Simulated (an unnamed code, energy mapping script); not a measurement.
# GdBr: energy mapping under PBE+U with a computed U, part 2 of 3

Aim: the exchange couplings of GdBr from the energies of a few collinear orders, and the ordering temperature that they give.

PBE with U on Gd f by linear response, ortho-atomic projectors; plane waves, U on orthogonalised atomic orbitals unless named otherwise, collinear spin, no spin–orbit coupling.

So far. Step 4 (Order 1: parallel, cell A of 4 atoms): The run ends ferromagnetic.

**5. Run 2 (compensated +−; cell A, 4 atoms)**

Level of this step: PBE with U = 4.55 eV on Gd f, ortho-atomic projectors (unnamed code).

This order reverses 3 of the 3 neighbours at 3.61 Å, 0 of the 6 neighbours at 3.86 Å and 3 of the 3 neighbours at 5.29 Å, counted for an average magnetic atom.

File input.yaml:

```yaml
crystal:
  lattice:
    - [3.864205701, 0.0, 0.0]
    - [-1.932102851, 3.346500303, 0.0]
    - [0.0, 0.0, 10.07333812]
  atoms:
    - { symbol: Gd, position: [0.666666657, 0.333333323, 0.85941043], spin: 7.0 }
    - { symbol: Gd, position: [0.333333323, 0.666666657, 0.14058957], spin: -7.0 }
    - { symbol: Br, position: [0.666666657, 0.333333323, 0.33186512] }
    - { symbol: Br, position: [0.333333323, 0.666666657, 0.66813488] }
magnetization:
  spin_polarized: true
kpoints:
  mp_grid: { grid: [11, 11, 4] }
hamiltonian:
  xc: pbe
  hubbard:
    sites:
      - { species: Gd, l: f, u_eff: 4.55 }
      - { site: 0, l: f, u_eff: 4.55, starting_ns: [{ spin: up, occupation_matrix: gd1_major }, { spin: down, occupation_matrix: gd1_minor }] }
      - { site: 1, l: f, u_eff: 4.55, starting_ns: [{ spin: up, occupation_matrix: gd2_minor }, { spin: down, occupation_matrix: gd2_major }] }
    projectors: ortho-atomic
    occupation_matrices:
      gd1_major:
        matrix:
          - [0.999, 0.0, 0.0, 0.0, 0.0, 0.0, 0.0]
          - [0.0, 0.999, 0.0, 0.0, 0.0, 0.0, 0.0]
          - [0.0, 0.0, 0.999, 0.0, 0.0, 0.0, 0.0]
          - [0.0, 0.0, 0.0, 0.999, 0.0, 0.0, 0.0]
          - [0.0, 0.0, 0.0, 0.0, 0.999, 0.0, 0.0]
          - [0.0, 0.0, 0.0, 0.0, 0.0, 0.999, 0.0]
          - [0.0, 0.0, 0.0, 0.0, 0.0, 0.0, 0.999]
      gd1_minor:
        matrix:
          - [0.003, 0.0, 0.0, 0.0, 0.0, 0.0, -0.002]
          - [0.0, 0.002, 0.0, 0.0, 0.001, 0.0, 0.0]
          - [0.0, 0.0, 0.002, 0.001, 0.0, 0.0, 0.0]
          - [0.0, 0.0, 0.001, 0.004, 0.0, 0.0, 0.0]
          - [0.0, 0.001, 0.0, 0.0, 0.004, 0.0, 0.0]
          - [0.0, 0.0, 0.0, 0.0, 0.0, 0.001, 0.0]
          - [-0.002, 0.0, 0.0, 0.0, 0.0, 0.0, 0.003]
      gd2_major:
        matrix:
          - [0.999, 0.0, 0.0, 0.0, 0.0, 0.0, 0.0]
          - [0.0, 0.999, 0.0, 0.0, 0.0, 0.0, 0.0]
          - [0.0, 0.0, 0.999, 0.0, 0.0, 0.0, 0.0]
          - [0.0, 0.0, 0.0, 0.999, 0.0, 0.0, 0.0]
          - [0.0, 0.0, 0.0, 0.0, 0.999, 0.0, 0.0]
          - [0.0, 0.0, 0.0, 0.0, 0.0, 0.999, 0.0]
          - [0.0, 0.0, 0.0, 0.0, 0.0, 0.0, 0.999]
      gd2_minor:
        matrix:
          - [0.003, 0.0, 0.0, 0.0, 0.0, 0.0, -0.002]
          - [0.0, 0.002, 0.0, 0.0, 0.001, 0.0, 0.0]
          - [0.0, 0.0, 0.002, 0.001, 0.0, 0.0, 0.0]
          - [0.0, 0.0, 0.001, 0.004, 0.0, 0.0, 0.0]
          - [0.0, 0.001, 0.0, 0.0, 0.004, 0.0, 0.0]
          - [0.0, 0.0, 0.0, 0.0, 0.0, 0.001, 0.0]
          - [-0.002, 0.0, 0.0, 0.0, 0.0, 0.0, 0.003]
scf:
  occupations: { method: fermi_dirac, width: 0.05 }
output:
  eigenvalues: true
```

On the command line:

```bash
$ dft run input.yaml --threads 4 --pin off --max-ram 8192MiB --backend cpu --events-out ev --progress --plain --runs-dir out
```

Numbers of over 12 decimals in the logs are rounded to 6 here.

Log:

```text
[...]
Crystal: 4 atoms, lattice volume = 130.264 Å³
Basis set: ecut = 420 eV, 2553 PW (Γ)
Bands: 39, of which v1, the nominal top of the filled ones, is band 25 counted from 1 (24 counted from 0)
Symmetry: 6 space group operations
[...]
k-points: 58 of 484 (time reversal used)
[...]
Starting moments: Σ|m| = 14 μB on 2 of 4 sites
[...]
SCF iter   1: F=—  HF=-24278.559122 eV  |F-HF|=—  |Δ(HF+E_count)|=         —  Δρ=2.31e-1 (↑2.31e-1 ↓2.31e-1)  dr2=9.15e2  dr2_m=2.06e1  M=0.000 μB ∫|m|=8.917 μB  β_m=0.30  ethr=3.10e-3  ⟨swp⟩=7.9  Hψ=22406  notcnv=0  defer=20
[...]
SCF iter  18: F=-24235.254734 eV  HF=-24235.254734 eV  |F-HF|=2.96e-9  |Δ(HF+E_count)|=   1.25e-7  Δρ=4.12e-6 (↑4.12e-6 ↓4.00e-6)  dr2=9.77e-8  dr2_m=3.05e-9  M=0.000 μB ∫|m|=15.959 μB  ethr=2.00e-10  ⟨swp⟩=12.7  Hψ=28125  notcnv=0
SCF 1 converged in 18 iterations: F = -24235.254734 eV  dr2 = 9.77e-8
[...]
SCF converged after 18 iterations
Magnetization: 0.0000 μB (25.0000 up, 25.0000 down)
Absolute magnetization: 15.9593 μB (∫|ρ↑−ρ↓|, with the PAW one-centre terms)
[...]
Per-site moments (μB) at R_I (Å): [(7.288903, 1.215991), (-7.288902, 1.215991), (0.00844652, 1.215991), (-0.00844652, 1.215991)]
Free energy (F): -24235.254734 eV
[...]
Internal energy: -24235.240732 eV  (E = F + TS)
E sigma→0 (E₀):  -24235.247733 eV
Entropy (-TS):   -0.014001 eV (-3.500 meV/atom)
Fermi energy:    8.516103 eV
[...]
--- Specified on-site occupations, and those of the state reported ---
  electrons in the specified blocks: 14.0240 specified, 14.0302 found
[...]
--- Band table (eV; the first three rows and the last of 116) ---
  k-point 0 ↑: bands = [... 21 lower, 5.2139, 5.2139, 6.3653, 8.3044, 9.5091, 9.5091, 10.1040, 10.3021, ... 10 higher]
  k-point 1 ↑: bands = [... 21 lower, 5.2300, 5.2300, 6.5619, 8.1657, 9.5080, 9.5080, 10.0847, 10.3095, ... 10 higher]
  k-point 2 ↑: bands = [... 21 lower, 5.2411, 5.2411, 6.7877, 7.9876, 9.5070, 9.5070, 10.0724, 10.3111, ... 10 higher]
  k-point 57 ↓: bands = [... 21 lower, 4.3091, 4.3982, 7.8115, 7.8903, 8.9162, 9.7876, 10.1792, 10.3297, ... 10 higher]
Occupation matrices written to <dir>
```

Run time: 29 s. Hardware: 4 threads of Arm Neoverse V2, shared host; peak memory 0.8 GiB; 1.9 min of CPU time.

Spin moment in the sphere by atom:

| atom | spin moment in the sphere (μB) |
| --- | --- |
| Gd1 | 7.29 |
| Gd2 | -7.29 |
| Br3 | 0.01 |
| Br4 | -0.01 |

The run ends antiferromagnetic, 75.27 meV a magnetic atom above the parallel order of its cell (energies taken at zero occupation width, not the printed F).

**6. Run 3 (parallel; cell B, 8 atoms)**

A new cell needs its own zero of energy.

Edit input.yaml of step 5 so:

```diff
@@ -2,10 +2,14 @@
   lattice:
-    - [3.864205701, 0.0, 0.0]
-    - [-1.932102851, 3.346500303, 0.0]
-    - [0.0, 0.0, 10.07333812]
+    - [-3.864205701, 0.0, 0.0]
+    - [-1.0e-09, 6.693000606, 0.0]
+    - [1.932102851, -3.346500303, -10.07333812]
   atoms:
-    - { symbol: Gd, position: [0.666666657, 0.333333323, 0.85941043], spin: 7.0 }
-    - { symbol: Gd, position: [0.333333323, 0.666666657, 0.14058957], spin: -7.0 }
-    - { symbol: Br, position: [0.666666657, 0.333333323, 0.33186512] }
-    - { symbol: Br, position: [0.333333323, 0.666666657, 0.66813488] }
+    - { symbol: Gd, position: [0.070294789, 0.736961447, 0.14058957], spin: 7.0 }
+    - { symbol: Gd, position: [0.570294789, 0.236961446, 0.14058957], spin: 7.0 }
+    - { symbol: Gd, position: [0.929705221, 0.263038544, 0.85941043], spin: 7.0 }
+    - { symbol: Gd, position: [0.429705221, 0.763038544, 0.85941043], spin: 7.0 }
+    - { symbol: Br, position: [0.334067444, 0.000734102, 0.66813488] }
+    - { symbol: Br, position: [0.834067444, 0.500734102, 0.66813488] }
+    - { symbol: Br, position: [0.665932566, 0.999265889, 0.33186512] }
+    - { symbol: Br, position: [0.165932566, 0.499265888, 0.33186512] }
 magnetization:
@@ -13,3 +17,3 @@
 kpoints:
-  mp_grid: { grid: [11, 11, 4] }
+  mp_grid: { grid: [10, 6, 10] }
 hamiltonian:
@@ -20,3 +24,5 @@
       - { site: 0, l: f, u_eff: 4.55, starting_ns: [{ spin: up, occupation_matrix: gd1_major }, { spin: down, occupation_matrix: gd1_minor }] }
-      - { site: 1, l: f, u_eff: 4.55, starting_ns: [{ spin: up, occupation_matrix: gd2_minor }, { spin: down, occupation_matrix: gd2_major }] }
+      - { site: 1, l: f, u_eff: 4.55, starting_ns: [{ spin: up, occupation_matrix: gd1_major }, { spin: down, occupation_matrix: gd1_minor }] }
+      - { site: 2, l: f, u_eff: 4.55, starting_ns: [{ spin: up, occupation_matrix: gd2_major }, { spin: down, occupation_matrix: gd2_minor }] }
+      - { site: 3, l: f, u_eff: 4.55, starting_ns: [{ spin: up, occupation_matrix: gd2_major }, { spin: down, occupation_matrix: gd2_minor }] }
     projectors: ortho-atomic
```

Log:

```text
[...]
Crystal: 8 atoms, lattice volume = 260.528 Å³
Basis set: ecut = 420 eV, 5093 PW (Γ)
Bands: 77, of which v1, the nominal top of the filled ones, is band 50 counted from 1 (49 counted from 0)
Symmetry: 8 space group operations
[...]
k-points: 172 of 600
[...]
Starting moments: Σ|m| = 28 μB on 4 of 8 sites
[...]
k-point 0 ↑: bands = [... 46 lower, 0.5577, 0.5592, 2.7823, 2.9051, 3.1250, 3.7273, 3.9181, 4.2218, ... 23 higher]
  k-point 1 ↑: bands = [... 46 lower, 0.5577, 0.5592, 2.7987, 2.9113, 3.1214, 3.6938, 3.9173, 4.2162, ... 23 higher]
  k-point 2 ↑: bands = [... 46 lower, 0.5577, 0.5592, 2.8471, 2.9293, 3.1102, 3.6030, 3.9157, 4.2009, ... 23 higher]
  k-point 171 ↓: bands = [... 46 lower, 10.3621, 10.3636, 10.3885, 10.3887, 10.3888, 10.3921, 10.4419, 10.4421, ... 23 higher]
Occupation matrices written to <dir>
[key lines of the parts left out:]
SCF converged after 17 iterations
Magnetization: 31.8641 μB (65.9321 up, 34.0679 down)
Free energy (F): -48470.810853 eV
Fermi energy:    8.679556 eV
```

Run time: 4.7 min. Hardware: 4 threads; peak memory 4.9 GiB.

The run ends ferromagnetic. For each magnetic atom its energy differs from the parallel run of the first cell by 0.24 meV, an error that one common reference would have brought in.

**7. Run 4 (compensated +−−+; cell B, 8 atoms)**

This order reverses 1 of the 3 neighbours at 3.61 Å, 4 of the 6 neighbours at 3.86 Å and 3 of the 3 neighbours at 5.29 Å, counted for an average magnetic atom.

Edit input.yaml of step 6 so:

```diff
@@ -7,4 +7,4 @@
     - { symbol: Gd, position: [0.070294789, 0.736961447, 0.14058957], spin: 7.0 }
-    - { symbol: Gd, position: [0.570294789, 0.236961446, 0.14058957], spin: 7.0 }
-    - { symbol: Gd, position: [0.929705221, 0.263038544, 0.85941043], spin: 7.0 }
+    - { symbol: Gd, position: [0.570294789, 0.236961446, 0.14058957], spin: -7.0 }
+    - { symbol: Gd, position: [0.929705221, 0.263038544, 0.85941043], spin: -7.0 }
     - { symbol: Gd, position: [0.429705221, 0.763038544, 0.85941043], spin: 7.0 }
@@ -24,4 +24,4 @@
       - { site: 0, l: f, u_eff: 4.55, starting_ns: [{ spin: up, occupation_matrix: gd1_major }, { spin: down, occupation_matrix: gd1_minor }] }
-      - { site: 1, l: f, u_eff: 4.55, starting_ns: [{ spin: up, occupation_matrix: gd1_major }, { spin: down, occupation_matrix: gd1_minor }] }
-      - { site: 2, l: f, u_eff: 4.55, starting_ns: [{ spin: up, occupation_matrix: gd2_major }, { spin: down, occupation_matrix: gd2_minor }] }
+      - { site: 1, l: f, u_eff: 4.55, starting_ns: [{ spin: up, occupation_matrix: gd1_minor }, { spin: down, occupation_matrix: gd1_major }] }
+      - { site: 2, l: f, u_eff: 4.55, starting_ns: [{ spin: up, occupation_matrix: gd2_minor }, { spin: down, occupation_matrix: gd2_major }] }
       - { site: 3, l: f, u_eff: 4.55, starting_ns: [{ spin: up, occupation_matrix: gd2_major }, { spin: down, occupation_matrix: gd2_minor }] }
```

Log:

```text
[...]
Crystal: 8 atoms, lattice volume = 260.528 Å³
Basis set: ecut = 420 eV, 5093 PW (Γ)
Bands: 77, of which v1, the nominal top of the filled ones, is band 50 counted from 1 (49 counted from 0)
Symmetry: 4 space group operations
[...]
k-points: 172 of 600
[...]
Starting moments: Σ|m| = 28 μB on 4 of 8 sites
[...]
k-point 0 ↑: bands = [... 46 lower, 6.3138, 7.7163, 7.9179, 8.0259, 8.5514, 9.3860, 9.6852, 10.0693, ... 23 higher]
  k-point 1 ↑: bands = [... 46 lower, 6.3514, 7.7021, 7.9122, 8.0430, 8.5330, 9.3892, 9.6850, 10.0708, ... 23 higher]
  k-point 2 ↑: bands = [... 46 lower, 6.4534, 7.6600, 7.9036, 8.0833, 8.4825, 9.3976, 9.6845, 10.0748, ... 23 higher]
  k-point 171 ↓: bands = [... 46 lower, 7.4949, 7.5443, 7.8859, 7.9295, 8.3500, 8.4380, 9.7491, 9.7562, ... 23 higher]
Occupation matrices written to <dir>
[key lines of the parts left out:]
SCF converged after 18 iterations
Magnetization: 0.0000 μB (50.0000 up, 50.0000 down)
Free energy (F): -48470.508303 eV
Fermi energy:    8.523374 eV
```

The job ended after 4 min (4 threads; peak memory 5.1 GiB; 16 min of CPU time).

The run ends antiferromagnetic, 77.92 meV a magnetic atom above the parallel order of its cell (energies taken at zero occupation width, not the printed F).

**8. Compensated +−+− start in cell B (8 atoms)**

This order reverses 2 of the 3 neighbours at 3.61 Å, 4 of the 6 neighbours at 3.86 Å and 0 of the 3 neighbours at 5.29 Å, counted for an average magnetic atom.

Edit input.yaml of step 7 so:

```diff
@@ -8,4 +8,4 @@
     - { symbol: Gd, position: [0.570294789, 0.236961446, 0.14058957], spin: -7.0 }
-    - { symbol: Gd, position: [0.929705221, 0.263038544, 0.85941043], spin: -7.0 }
-    - { symbol: Gd, position: [0.429705221, 0.763038544, 0.85941043], spin: 7.0 }
+    - { symbol: Gd, position: [0.929705221, 0.263038544, 0.85941043], spin: 7.0 }
+    - { symbol: Gd, position: [0.429705221, 0.763038544, 0.85941043], spin: -7.0 }
     - { symbol: Br, position: [0.334067444, 0.000734102, 0.66813488] }
@@ -25,4 +25,4 @@
       - { site: 1, l: f, u_eff: 4.55, starting_ns: [{ spin: up, occupation_matrix: gd1_minor }, { spin: down, occupation_matrix: gd1_major }] }
-      - { site: 2, l: f, u_eff: 4.55, starting_ns: [{ spin: up, occupation_matrix: gd2_minor }, { spin: down, occupation_matrix: gd2_major }] }
-      - { site: 3, l: f, u_eff: 4.55, starting_ns: [{ spin: up, occupation_matrix: gd2_major }, { spin: down, occupation_matrix: gd2_minor }] }
+      - { site: 2, l: f, u_eff: 4.55, starting_ns: [{ spin: up, occupation_matrix: gd2_major }, { spin: down, occupation_matrix: gd2_minor }] }
+      - { site: 3, l: f, u_eff: 4.55, starting_ns: [{ spin: up, occupation_matrix: gd2_minor }, { spin: down, occupation_matrix: gd2_major }] }
     projectors: ortho-atomic
```

Log:

```text
[...]
Crystal: 8 atoms, lattice volume = 260.528 Å³
Basis set: ecut = 420 eV, 5093 PW (Γ)
Bands: 77, of which v1, the nominal top of the filled ones, is band 50 counted from 1 (49 counted from 0)
Symmetry: 4 space group operations
[...]
k-points: 172 of 600
[...]
Starting moments: Σ|m| = 28 μB on 4 of 8 sites
[...]
k-point 0 ↑: bands = [... 46 lower, 6.3841, 7.8472, 7.9584, 7.9611, 8.1945, 9.6446, 9.8920, 9.8931, ... 23 higher]
  k-point 1 ↑: bands = [... 46 lower, 6.4219, 7.8433, 7.9586, 7.9668, 8.1745, 9.6431, 9.8928, 9.8937, ... 23 higher]
  k-point 2 ↑: bands = [... 46 lower, 6.5244, 7.8341, 7.9506, 7.9793, 8.1262, 9.6393, 9.8951, 9.8951, ... 23 higher]
  k-point 171 ↓: bands = [... 46 lower, 7.6866, 7.7254, 7.8451, 8.0131, 8.1987, 8.2372, 9.4410, 9.9561, ... 23 higher]
Occupation matrices written to <dir>
[key lines of the parts left out:]
SCF converged after 23 iterations
Magnetization: 0.0016 μB (50.0008 up, 49.9992 down)
Free energy (F): -48470.217336 eV
Fermi energy:    8.347159 eV
```

Run time: 5.1 min. Hardware: 4 threads; peak memory 5.1 GiB.

The run ends antiferromagnetic, 153.98 meV a magnetic atom above the parallel order of its cell (energies taken at zero occupation width, not the printed F).

**9. Uncompensated +++− start in cell B (8 atoms)**

Reversing part of the moments probes the couplings between the two sets.

Edit input.yaml of step 8 so:

```diff
@@ -7,3 +7,3 @@
     - { symbol: Gd, position: [0.070294789, 0.736961447, 0.14058957], spin: 7.0 }
-    - { symbol: Gd, position: [0.570294789, 0.236961446, 0.14058957], spin: -7.0 }
+    - { symbol: Gd, position: [0.570294789, 0.236961446, 0.14058957], spin: 7.0 }
     - { symbol: Gd, position: [0.929705221, 0.263038544, 0.85941043], spin: 7.0 }
@@ -24,3 +24,3 @@
       - { site: 0, l: f, u_eff: 4.55, starting_ns: [{ spin: up, occupation_matrix: gd1_major }, { spin: down, occupation_matrix: gd1_minor }] }
-      - { site: 1, l: f, u_eff: 4.55, starting_ns: [{ spin: up, occupation_matrix: gd1_minor }, { spin: down, occupation_matrix: gd1_major }] }
+      - { site: 1, l: f, u_eff: 4.55, starting_ns: [{ spin: up, occupation_matrix: gd1_major }, { spin: down, occupation_matrix: gd1_minor }] }
       - { site: 2, l: f, u_eff: 4.55, starting_ns: [{ spin: up, occupation_matrix: gd2_major }, { spin: down, occupation_matrix: gd2_minor }] }
```

Log:

```text
Engine: dft, aarch64-unknown-linux-gnu
Pseudopotentials: kind: paw
Pseudopotential: Gd, paw, valence charge 18, recommended cutoff 420 eV (normal), Gd.paw
Pseudopotential: Br, paw, valence charge 7, recommended cutoff 420 eV (normal), Br.paw
Functional definition: PBE
  parameter kappa = 0.804
  parameter beta = 0.066725
  exchange = pbe_x(kappa = kappa, mu = beta*pi^2/3)
  correlation = pbe_c(beta = beta)
Crystal: 8 atoms, lattice volume = 260.528 Å³
Basis set: ecut = 420 eV, 5093 PW (Γ)
[...]
SCF iter  18: F=—  HF=-48470.607658 eV  |F-HF|=—  |Δ(HF+E_count)|=   2.64e-6  Δρ=2.00e-5 (↑1.39e-5 ↓2.00e-5)  dr2=3.68e-6  dr2_m=1.94e-7  M=17.151 μB ∫|m|=31.554 μB  β_m=0.76  ethr=1.30e-8  ⟨swp⟩=2.6  Hψ=44450  notcnv=0  defer=3939
SCF iter  19: F=—  HF=-48470.607658 eV  |F-HF|=—  |Δ(HF+E_count)|=   6.40e-8  Δρ=9.11e-6 (↑6.52e-6 ↓9.11e-6)  dr2=1.05e-6  dr2_m=5.42e-8  M=17.151 μB ∫|m|=31.553 μB  β_m=0.88  ethr=3.68e-9  ⟨swp⟩=2.5  Hψ=43849  notcnv=0  defer=3892
SCF iter  20: F=—  HF=-48470.607659 eV  |F-HF|=—  |Δ(HF+E_count)|=   8.27e-7  Δρ=4.26e-6 (↑3.33e-6 ↓4.26e-6)  dr2=2.58e-7  dr2_m=1.33e-8  M=17.150 μB ∫|m|=31.553 μB  β_m=0.89  ethr=1.05e-9  ⟨swp⟩=3.2  Hψ=41841  notcnv=0  defer=3862
```

Elapsed: 7.3 min, on 4 threads; peak memory 5.1 GiB.

The run was stopped unfinished when the time set aside for it ran out, so what it printed is not taken as a result.

**10. Run 7 (parallel; cell C, 8 atoms)**

A new cell needs its own zero of energy.

This run holds the same structure in another cell (b 6.693 → 3.864 Å, c 10.789 → 20.147 Å, α 108.1 → 90.0°, β 100.3 → 90.0°, γ 90.0 → 120.0°).

Edit input.yaml of step 9 so:

```diff
@@ -2,14 +2,14 @@
   lattice:
-    - [-3.864205701, 0.0, 0.0]
-    - [-1.0e-09, 6.693000606, 0.0]
-    - [1.932102851, -3.346500303, -10.07333812]
+    - [3.864205701, 0.0, 0.0]
+    - [-1.932102851, 3.346500303, 0.0]
+    - [0.0, 0.0, 20.14667624]
   atoms:
-    - { symbol: Gd, position: [0.070294789, 0.736961447, 0.14058957], spin: 7.0 }
-    - { symbol: Gd, position: [0.570294789, 0.236961446, 0.14058957], spin: 7.0 }
-    - { symbol: Gd, position: [0.929705221, 0.263038544, 0.85941043], spin: 7.0 }
-    - { symbol: Gd, position: [0.429705221, 0.763038544, 0.85941043], spin: -7.0 }
-    - { symbol: Br, position: [0.334067444, 0.000734102, 0.66813488] }
-    - { symbol: Br, position: [0.834067444, 0.500734102, 0.66813488] }
-    - { symbol: Br, position: [0.665932566, 0.999265889, 0.33186512] }
-    - { symbol: Br, position: [0.165932566, 0.499265888, 0.33186512] }
+    - { symbol: Gd, position: [0.666666657, 0.333333323, 0.429705215], spin: 7.0 }
+    - { symbol: Gd, position: [0.666666657, 0.333333323, 0.929705215], spin: 7.0 }
+    - { symbol: Gd, position: [0.333333323, 0.666666657, 0.070294785], spin: 7.0 }
+    - { symbol: Gd, position: [0.333333323, 0.666666657, 0.570294785], spin: 7.0 }
+    - { symbol: Br, position: [0.666666657, 0.333333323, 0.16593256] }
+    - { symbol: Br, position: [0.666666657, 0.333333323, 0.66593256] }
+    - { symbol: Br, position: [0.333333323, 0.666666657, 0.33406744] }
+    - { symbol: Br, position: [0.333333323, 0.666666657, 0.83406744] }
 magnetization:
@@ -17,3 +17,3 @@
 kpoints:
-  mp_grid: { grid: [10, 6, 10] }
+  mp_grid: { grid: [11, 11, 2] }
 hamiltonian:
@@ -26,3 +26,3 @@
       - { site: 2, l: f, u_eff: 4.55, starting_ns: [{ spin: up, occupation_matrix: gd2_major }, { spin: down, occupation_matrix: gd2_minor }] }
-      - { site: 3, l: f, u_eff: 4.55, starting_ns: [{ spin: up, occupation_matrix: gd2_minor }, { spin: down, occupation_matrix: gd2_major }] }
+      - { site: 3, l: f, u_eff: 4.55, starting_ns: [{ spin: up, occupation_matrix: gd2_major }, { spin: down, occupation_matrix: gd2_minor }] }
     projectors: ortho-atomic
```

Log:

```text
[...]
Crystal: 8 atoms, lattice volume = 260.528 Å³
Basis set: ecut = 420 eV, 5155 PW (Γ)
Bands: 77, of which v1, the nominal top of the filled ones, is band 50 counted from 1 (49 counted from 0)
Symmetry: 24 space group operations
[...]
k-points: 32 of 242
[...]
Starting moments: Σ|m| = 28 μB on 4 of 8 sites
[...]
k-point 0 ↑: bands = [... 46 lower, 0.5597, 0.5597, 2.7820, 3.0913, 3.2593, 3.7271, 5.0916, 5.0916, ... 23 higher]
  k-point 1 ↑: bands = [... 46 lower, 0.5597, 0.5597, 2.8821, 2.8821, 3.5426, 3.5426, 5.1063, 5.1063, ... 23 higher]
  k-point 2 ↑: bands = [... 46 lower, 0.5571, 0.5572, 2.8790, 3.1574, 3.3474, 3.7890, 4.8317, 4.8619, ... 23 higher]
  k-point 31 ↓: bands = [... 46 lower, 10.3950, 10.3950, 10.3981, 10.3981, 10.4036, 10.4036, 10.4372, 10.4372, ... 23 higher]
Occupation matrices written to <dir>
[key lines of the parts left out:]
SCF converged after 17 iterations
Magnetization: 31.8685 μB (65.9342 up, 34.0658 down)
Free energy (F): -48470.811406 eV
Fermi energy:    8.679240 eV
```

Elapsed: 43 s, on 4 threads; peak memory 1.5 GiB; 2.6 min of CPU time.

The run ends ferromagnetic. For each magnetic atom its energy differs from the parallel run of the first cell by 0.02 meV, an error that one common reference would have brought in.

(Part 2 of 3 ends here.)

[Logs and program files are shortened in this print: banners, set-up blocks, solver, clock and traceback lines can be left out without a mark of their own.]

[Logs are printed without paths, hosts, clocks, repeated set-up lines and the standing remarks that a program may print on its own settings, such as how far it seeks lower states.]

[Hosts, paths, dates, database ids (printed as entryN), source tags and the programs' standing remarks are cut or masked in the printed files.]

[Where a cell is said to come from a database of computed structures, the database is the Materials Project.]
